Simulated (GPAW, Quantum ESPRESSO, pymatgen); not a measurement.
# TiC (Khamrabaevite): is the PBE cell converged?

The experiment: a structure determination of TiC (Khamrabaevite) (Acta Chemica Scandinavica A 32 89 1978; from the Crystallography Open Database) gives coordinates of symmetry Fm-3m and, in the standard setting, a = 4.3280 Å; the temperature isn't stated. Of 1 other database entry left by a screen for date, conditions and known doubts (one for each paper, copies merged, outliers from papers on other subjects dropped), 1 agrees within 0.3 % on the edges; its volume differs by -0.7 %. The calculations give a static lattice, without the thermal and zero-point expansion that the measured cell holds, so a cell somewhat smaller than measured can be the better one. Before PBE is judged against this, how far do numerical settings and the program move its result?

Main program and level: Quantum ESPRESSO 7.5; plane-wave DFT, scalar-relativistic, without spin-orbit coupling; levels PBE, program as each step says.

Most raw output is cut from this account.

### Step 1. Starting point

The structure is cubic, space group Fm-3m (No. 225). The conventional cell has a = 4.328 Å, b = 4.328 Å, c = 4.328 Å, α = 90.00°, β = 90.00°, γ = 90.00°. Ti has 6 C at 2.16 Å nearest. Nearest to C lie 6 Ti at 2.16 Å. Farther neighbours are not listed.

### Step 2. PBE, the base run (Quantum ESPRESSO, GBRV 1.5 ultrasoft)

The work starts with PBE at the base settings of this series. The cutoff is 544 eV.

pw.in

```
&control
  calculation = 'vc-relax'
  pseudo_dir = './'
  outdir = './tmp'
  disk_io = 'none'
  tstress = .true.
  tprnfor = .true.
  forc_conv_thr = 3.89e-04
  etot_conv_thr = 1.0e-4
  nstep = 60
/
&system
  ibrav = 0
  nat = 2
  ntyp = 2
  ecutwfc = 40
  ecutrho = 240
  occupations = 'smearing'
  smearing = 'fd'
  degauss = 0.00367
/
&electrons
  conv_thr = 1.0e-08
  mixing_beta = 0.4
  electron_maxstep = 120
/
&ions
/
&cell
  press_conv_thr = 0.15
/
ATOMIC_SPECIES
  Ti 47.867 ti_pbe_v1.4.uspp.F.UPF
  C 12.011 c_pbe_v1.2.uspp.F.UPF
CELL_PARAMETERS angstrom
  0.00000000 2.16400000 2.16400000
  2.16400000 0.00000000 2.16400000
  2.16400000 2.16400000 0.00000000
ATOMIC_POSITIONS crystal
  Ti 0.00000000 0.00000000 0.00000000
  C 0.50000000 0.50000000 0.50000000
K_POINTS automatic
  13 13 13 0 0 0
```

Run with:

```
$ OMP_NUM_THREADS=1 mpirun -n 4 pw.x -nk 4 -in pw.in > pw.x.log
```

Wall time 10 s (4 MPI ranks of Arm Neoverse V2, shared host); peak memory 0.23 GiB.

Little changed from the start: no atom moved by 0.005 Å and no cell edge by 0.1 %.

Quantum ESPRESSO ends a cell relaxation with one calculation on a basis chosen anew, whose energy isn't comparable with those of the walk. The program keeps the symmetry of the start, so no distortion to lower symmetry was tested.

Conventional cell: a = 4.3322 Å (+0.10 %); volume 10.163 Å³ an atom.

PBE: volume error +0.3 %.

### Step 3. PBE, k-mesh 6×6×6

This run takes the base input with another k-mesh, to see whether the cell has converged in Brillouin-zone sampling.

Changes to pw.in since step 2:

```diff
@@ -42,2 +42,2 @@
 K_POINTS automatic
-  13 13 13 0 0 0
+  6 6 6 0 0 0
```

Run time: 3.6 s. Hardware: 4 MPI ranks; peak memory 0.22 GiB.

Conventional cell: a = 4.3326 Å (+0.11 %); volume 10.166 Å³ an atom.

PBE, k-mesh 6×6×6: volume error +0.3 %, against +0.3 % for PBE; the edges move by 0.01 % at most.

### Step 4. PBE, cutoff 735 eV

This run takes the base input with another plane-wave cutoff, for wavefunctions and density alike. Stress converges more slowly with the basis than energy does, so cells feel a low cutoff first.

Changes to pw.in since step 3:

```diff
@@ -15,4 +15,4 @@
   ntyp = 2
-  ecutwfc = 40
-  ecutrho = 240
+  ecutwfc = 54
+  ecutrho = 324
   occupations = 'smearing'
@@ -42,2 +42,2 @@
 K_POINTS automatic
-  6 6 6 0 0 0
+  13 13 13 0 0 0
```

The job ended after 16 s (4 MPI ranks; peak memory 0.27 GiB; 66 s of CPU time).

Conventional cell: a = 4.3330 Å (+0.11 %); volume 10.169 Å³ an atom.

PBE, cutoff 735 eV: volume error +0.3 %, against +0.3 % for PBE; the edges move by 0.02 % at most.

### Step 5. PBE, cutoff 408 eV

Changes to pw.in since step 4:

```diff
@@ -15,4 +15,4 @@
   ntyp = 2
-  ecutwfc = 54
-  ecutrho = 324
+  ecutwfc = 30
+  ecutrho = 180
   occupations = 'smearing'
```

Run time: 5.6 s. Hardware: 4 MPI ranks; peak memory 0.21 GiB; 22 s of CPU time.

Conventional cell: a = 4.3283 Å (+0.01 %); volume 10.136 Å³ an atom.

PBE, cutoff 408 eV: volume error 0.0 %, against +0.3 % for PBE; the edges move by 0.09 % at most.

### Step 6. PBE, k-mesh 17×17×17

Changes to pw.in since step 5:

```diff
@@ -15,4 +15,4 @@
   ntyp = 2
-  ecutwfc = 30
-  ecutrho = 180
+  ecutwfc = 40
+  ecutrho = 240
   occupations = 'smearing'
@@ -42,2 +42,2 @@
 K_POINTS automatic
-  13 13 13 0 0 0
+  17 17 17 0 0 0
```

The job ended after 16 s (4 MPI ranks; peak memory 0.24 GiB; 65 s of CPU time).

Conventional cell: a = 4.3321 Å (+0.10 %); volume 10.163 Å³ an atom.

PBE, k-mesh 17×17×17: volume error +0.3 %, against +0.3 % for PBE; the edges move by 0.00 % at most.

### Step 7. PBE (GPAW)

Another program, GPAW, with other potentials tests how much of the PBE result belongs to the implementation.

An ASE script drives it: GPAW 26.7.0, plane waves to 700 eV, k-mesh 13×13×13, Fermi–Dirac 0.05 eV, symmetry fixed, BFGS on atoms and cell to 0.01 eV/Å.

Run with:

```
$ OMP_NUM_THREADS=1 mpirun -n 4 gpaw python run.py > run.log
```

Conventional cell: a = 4.3351 Å (+0.16 %); volume 10.184 Å³ an atom.

PBE (GPAW): volume error +0.5 %, against +0.3 % for PBE; the edges move by 0.07 % at most.

### Step 8. PBE (QE, PseudoDojo)

Quantum ESPRESSO runs PBE again with another set of potentials, PseudoDojo 0.4.1 norm-conserving, and a cutoff of 1143 eV that wasn't tested.

Changes to pw.in since step 6:

```diff
@@ -15,4 +15,4 @@
   ntyp = 2
-  ecutwfc = 40
-  ecutrho = 240
+  ecutwfc = 84
+  ecutrho = 336
   occupations = 'smearing'
@@ -32,4 +32,4 @@
 ATOMIC_SPECIES
-  Ti 47.867 ti_pbe_v1.4.uspp.F.UPF
-  C 12.011 c_pbe_v1.2.uspp.F.UPF
+  Ti 47.867 Ti.upf
+  C 12.011 C.upf
 CELL_PARAMETERS angstrom
@@ -42,2 +42,2 @@
 K_POINTS automatic
-  17 17 17 0 0 0
+  13 13 13 0 0 0
```

Run with:

```
$ OMP_NUM_THREADS=1 mpirun -n 4 pw.x -nk 4 -in pw.in > pw.x.log
```

The job ended after 24 s (4 MPI ranks; peak memory 0.23 GiB; 98 s of CPU time).

Conventional cell: a = 4.3332 Å (+0.12 %); volume 10.171 Å³ an atom.

PBE (QE, PseudoDojo): volume error +0.4 %, against +0.3 % for PBE; the edges move by 0.02 % at most.

### Step 9. All runs together

| run | Δa (%) | ΔV (%) | wall time |
| --- | --- | --- | --- |
| PBE | +0.10 | +0.3 | 10 s |
| PBE, k-mesh 6×6×6 | +0.11 | +0.3 | 3.6 s |
| PBE, cutoff 735 eV | +0.11 | +0.3 | 16 s |
| PBE, cutoff 408 eV | +0.01 | 0.0 | 5.6 s |
| PBE, k-mesh 17×17×17 | +0.10 | +0.3 | 16 s |
| PBE (GPAW) | +0.16 | +0.5 | – |
| PBE (QE, PseudoDojo) | +0.12 | +0.4 | 24 s |

Quantum ESPRESSO times are on 4 MPI ranks of Arm Neoverse V2, shared host.

### Step 10. Outcome

```yaml
measured_volume: 10.134 Å³ an atom
pbe_base_settings: 10.163 Å³ an atom (+0.3 %)
range_over_the_runs_of_the_table: 0.0 to +0.5 %
```

What this shows: Among the runs of the table, settings and programs move the PBE volume by 0.3 points at most (PBE, cutoff 408 eV) and single edges by 0.09 %, against a volume error of +0.3 % in the base run. A denser mesh and a higher cutoff move no edge by more than 0.02 %. Across programs and their potentials the volume differs by +0.2 points (PBE (GPAW)) and +0.1 points (PBE (QE, PseudoDojo)); their own cutoffs and meshes weren't tested, so this compares set-ups and not programs. Thermal and zero-point motion add to the measured volume, from a few tenths of a percent in stiff or open networks to a few percent in soft salts, soft metals and crystals of the lightest elements. A static lattice lacks it, so the fair target lies below the measured volume, by an amount that wasn't calculated. The other entries differ from the reference by up to 0.7 % in volume. Carbides, nitrides and borides of transition metals are often short of the light element, which shifts the measured edge. The series held 12 more runs that this account leaves out, of which 2 used unsound settings on purpose. Their results may lie outside the ranges given here.

[Logs are printed without paths, hosts, clocks, repeated set-up lines and the standing remarks that a program may print on its own settings, such as how far it seeks lower states.]

[Hosts, paths, dates, database ids (printed as entryN), source tags and the programs' standing remarks are cut or masked in the printed files.]

[Quantum ESPRESSO's closing line is left out.]
